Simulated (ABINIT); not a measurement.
# K2PtBr6 (Fm-3m): zone-centre phonons, part 3 of 3

Aim: the zone-centre modes of K2PtBr6 (Fm-3m).

ABINIT 10.8.3; DFT LDA, scalar-relativistic, plane waves, JTH PAW pseudopotentials.

So far. Step 6 (Linear response at Γ): The acoustic modes at Γ come out as far as 5.5 cm⁻¹ from zero, where they should vanish, a small numerical error; the Born charges miss their sum rule by 0.012 e, which is good. The lowest optical mode is imaginary, 35i cm⁻¹, an instability at this level and on this k mesh. Step 7 (Zone-centre analysis): The rule also moves an optical mode by 0.9 cm⁻¹. The relaxed cell has a = 9.987 Å (conventional setting).

The database entry behind the starting cell is an old determination (1931), so it need not match the best structure at ambient conditions.

## Step 8: Sum rules set otherwise (asr 0)

Without the rule the raw error of the acoustic modes shows.

anaddb.abi reads:

```
ddb_filepath "gamma_DDB"
output_file "anaddb.abo"
outdata_prefix "anaddb"
asr 0
chneut 0
enunit 2
eivec 1
nph1l 1
qph1l 0.0 0.0 0.0 1.0
dieflag 2
nph2l 3
qph2l 
    1.0 0.0 0.0 0.0
    0.0 0.0 1.0 0.0
    1.0 1.0 1.0 0.0
```

mrgddb.in reads:

```
gamma_DDB
merged
1
dfpt_gammao_DS2_DDB
```

Run with:

```
mrgddb < mrgddb.in > mrgddb.log
OMP_NUM_THREADS=1 anaddb anaddb.abi > anaddb.log
```

anaddb.abo, the main output file:

```text
[banners, grids, parts of the stress and lines that vanish by symmetry left out]
-outvars_anaddb: echo values of input variables ----------------------

 Flags :
[...]
Dielectric Tensor and Effective Charges
[...]
Effective charge tensors after
[...]
Phonon wavevector (reduced coordinates) :  0.00000  0.00000  0.00000
 Phonon energies in Hartree :
[...]
Phonon energies in meV     :
- -4.364498E+00 -4.364498E+00 -4.364498E+00  6.865510E-01  6.865510E-01
-  6.865510E-01  7.861817E+00  7.861817E+00  7.861817E+00  8.048651E+00
-  8.048651E+00  8.048651E+00  9.391738E+00  9.391738E+00  9.391738E+00
-  1.231779E+01  1.231779E+01  1.231779E+01  1.400874E+01  1.400874E+01
-  1.400874E+01  2.438142E+01  2.438142E+01  2.752646E+01  3.097871E+01
-  3.097871E+01  3.097871E+01
 Phonon frequencies in cm-1    :
- -3.520205E+01 -3.520205E+01 -3.520205E+01  5.537407E+00  5.537407E+00
-  5.537407E+00  6.340983E+01  6.340983E+01  6.340983E+01  6.491675E+01
-  6.491675E+01  6.491675E+01  7.574948E+01  7.574948E+01  7.574948E+01
-  9.934966E+01  9.934966E+01  9.934966E+01  1.129881E+02  1.129881E+02
-  1.129881E+02  1.966495E+02  1.966495E+02  2.220159E+02  2.498602E+02
-  2.498602E+02  2.498602E+02
 Phonon frequencies in Thz     :
- -1.055331E+00 -1.055331E+00 -1.055331E+00  1.660073E-01  1.660073E-01
-  1.660073E-01  1.900979E+00  1.900979E+00  1.900979E+00  1.946155E+00
-  1.946155E+00  1.946155E+00  2.270912E+00  2.270912E+00  2.270912E+00
-  2.978428E+00  2.978428E+00  2.978428E+00  3.387298E+00  3.387298E+00
[...]
-  7.490620E+00  7.490620E+00
 Phonon energies in Kelvin  :
[...]
-  1.429420E+02  1.429420E+02  1.429420E+02  1.625647E+02  1.625647E+02
-  1.625647E+02  2.829347E+02  2.829347E+02  3.194313E+02  3.594930E+02
-  3.594930E+02  3.594930E+02
[...]
-  1  0.00000000E+00  0.00000000E+00  0.00000000E+00
-     0.00000000E+00  0.00000000E+00  0.00000000E+00
-  2  0.00000000E+00  0.00000000E+00  0.00000000E+00
-     0.00000000E+00  0.00000000E+00  0.00000000E+00
-  3  0.00000000E+00  0.00000000E+00  0.00000000E+00
-     0.00000000E+00  0.00000000E+00  0.00000000E+00
-  4  0.00000000E+00  0.00000000E+00  0.00000000E+00
-     0.00000000E+00  0.00000000E+00  0.00000000E+00
-  5  0.00000000E+00  0.00000000E+00 -1.31010376E-03
-     0.00000000E+00  0.00000000E+00  0.00000000E+00
-  6  0.00000000E+00  0.00000000E+00  0.00000000E+00
-     0.00000000E+00  0.00000000E+00  0.00000000E+00
-  7  0.00000000E+00  0.00000000E+00  1.31010376E-03
-     0.00000000E+00  0.00000000E+00  0.00000000E+00
-  8  0.00000000E+00  1.31010376E-03  0.00000000E+00
-     0.00000000E+00  0.00000000E+00  0.00000000E+00
-  9  0.00000000E+00 -1.31010376E-03  0.00000000E+00
-     0.00000000E+00  0.00000000E+00  0.00000000E+00
[...]
-  1  0.00000000E+00  0.00000000E+00  0.00000000E+00
-     0.00000000E+00  0.00000000E+00  0.00000000E+00
-  2  0.00000000E+00  0.00000000E+00  0.00000000E+00
-     0.00000000E+00  0.00000000E+00  0.00000000E+00
-  3  0.00000000E+00  0.00000000E+00  0.00000000E+00
-     0.00000000E+00  0.00000000E+00  0.00000000E+00
-  4  0.00000000E+00  0.00000000E+00 -1.31010376E-03
-     0.00000000E+00  0.00000000E+00  0.00000000E+00
-  5  0.00000000E+00  0.00000000E+00  0.00000000E+00
-     0.00000000E+00  0.00000000E+00  0.00000000E+00
[...]
-  3  0.00000000E+00  0.00000000E+00  0.00000000E+00
-     0.00000000E+00  0.00000000E+00  0.00000000E+00
-  4  0.00000000E+00  0.00000000E+00  3.22363332E-04
-     0.00000000E+00  0.00000000E+00  0.00000000E+00
-  5  0.00000000E+00  0.00000000E+00  0.00000000E+00
-     0.00000000E+00  0.00000000E+00  0.00000000E+00
-  6  0.00000000E+00  0.00000000E+00 -3.22363332E-04
-     0.00000000E+00  0.00000000E+00  0.00000000E+00
-  7  0.00000000E+00  0.00000000E+00  0.00000000E+00
-     0.00000000E+00  0.00000000E+00  0.00000000E+00
-  8  3.22363332E-04  0.00000000E+00  0.00000000E+00
-     0.00000000E+00  0.00000000E+00  0.00000000E+00
[...]
Phonon at Gamma, with non-analyticity in the
[...]
Phonon energies in Hartree :
[...]
Phonon energies in meV     :
- -4.364498E+00 -4.364498E+00 -4.364498E+00  6.865510E-01  6.865510E-01
-  6.872199E-01  7.861817E+00  7.861817E+00  8.048651E+00  8.048651E+00
-  8.048651E+00  9.391738E+00  9.391738E+00  9.391738E+00  1.096347E+01
-  1.231779E+01  1.231779E+01  1.231779E+01  1.400874E+01  1.400874E+01
[...]
-  3.097871E+01  3.141902E+01
 Phonon frequencies in cm-1    :
[...]
-  2.498602E+02  2.534115E+02
 Phonon frequencies in Thz     :
[...]
-  7.490620E+00  7.597086E+00
 Phonon energies in Kelvin  :
[...]
-  3.594930E+02  3.646026E+02
[...]
Phonon at Gamma, with non-analyticity in the
[...]
Phonon energies in Hartree :
[...]
Phonon energies in meV     :
[...]
Phonon frequencies in cm-1    :
[...]
Phonon frequencies in Thz     :
[...]
Phonon energies in Kelvin  :
[...]
Phonon at Gamma, with non-analyticity in the
[...]
Phonon energies in Hartree :
[...]
Phonon energies in meV     :
[...]
Phonon frequencies in cm-1    :
[...]
Phonon frequencies in Thz     :
[...]
-  7.490620E+00  7.597086E+00
 Phonon energies in Kelvin  :
[...]
-  1.429420E+02  1.429420E+02  1.429420E+02  1.625647E+02  1.625647E+02
-  1.636480E+02  2.829347E+02  2.829347E+02  3.194313E+02  3.594930E+02
-  3.594930E+02  3.646026E+02
[...]
-  8 -5.70351867E-05  3.50324648E-05  4.07988225E-04
-     0.00000000E+00  0.00000000E+00  0.00000000E+00
-  9 -5.70351867E-05  3.50324648E-05  4.07988225E-04
-     0.00000000E+00  0.00000000E+00  0.00000000E+00
[...]
;  9 -3.95878801E-05 -3.95878800E-05 -7.69271927E-04
;     0.00000000E+00  0.00000000E+00  0.00000000E+00
-
```

Wall time 0.51 s (1 thread of Arm Neoverse V2, shared host).

Read from the output:

- highest optical zone-centre mode (no LO-TO term): 249.9 cm⁻¹
- lowest optical zone-centre mode: -35.2 cm⁻¹

Zone-centre frequencies as printed; negative means imaginary. Modes:

| mode | frequency (cm⁻¹) |
| --- | --- |
| 1 | -35.2 |
| 2 | -35.2 |
| 3 | -35.2 |
| 4 | 5.54 |
| 5 | 5.54 |
| 6 | 5.54 |
| 7 | 63.41 |
| 8 | 63.41 |
| 9 | 63.41 |
| 10 | 64.92 |
| 11 | 64.92 |
| 12 | 64.92 |
| 13 | 75.75 |
| 14 | 75.75 |
| 15 | 75.75 |
| 16 | 99.35 |
| 17 | 99.35 |
| 18 | 99.35 |
| 19 | 113 |
| 20 | 113 |
| 21 | 113 |
| 22 | 196.7 |
| 23 | 196.7 |
| 24 | 222 |
| 25 | 249.9 |
| 26 | 249.9 |
| 27 | 249.9 |

With imaginary modes the relaxed-ion tensors have no meaning and are not tabulated.

## Step 9: What came out

- space group after relaxation: Fm-3m
- volume per atom: 27.7 Å³
- highest optical zone-centre mode (no LO-TO term): 249.8 cm⁻¹
- lowest optical zone-centre mode: -35.2 cm⁻¹
- highest mode moved by the LO-TO term: 253.3 cm⁻¹
- mean high-frequency dielectric constant: 4.90
- largest Born charge in size (third of the trace): 1.27 e
- imaginary optical modes at the zone centre (no q mesh in this session): yes

In words: At the LDA level the optical modes of K2PtBr6 (Fm-3m) at the zone centre (no LO-TO term) run from 35i to 250 cm⁻¹, so the structure is a saddle point, with 3 modes beyond 10i cm⁻¹ there. Along the directions run, the highest mode that the macroscopic field moves lies at 253 cm⁻¹. These are harmonic frequencies at zero temperature: anharmonic shifts and linewidths and thermal expansion are left out. Spin-orbit coupling is left out, which can matter for the heavy elements here. The relaxed cell is 10 % smaller in volume than the measured one, and all results belong to that cell.

[Host names and launcher messages were left out of these logs when they were recorded.]

[Logs are printed without paths, hosts, clocks, repeated set-up lines and the standing remarks that a program may print on its own settings, such as how far it seeks lower states.]

[Hosts, paths, dates, database ids (printed as entryN), source tags and the programs' standing remarks are cut or masked in the printed files.]
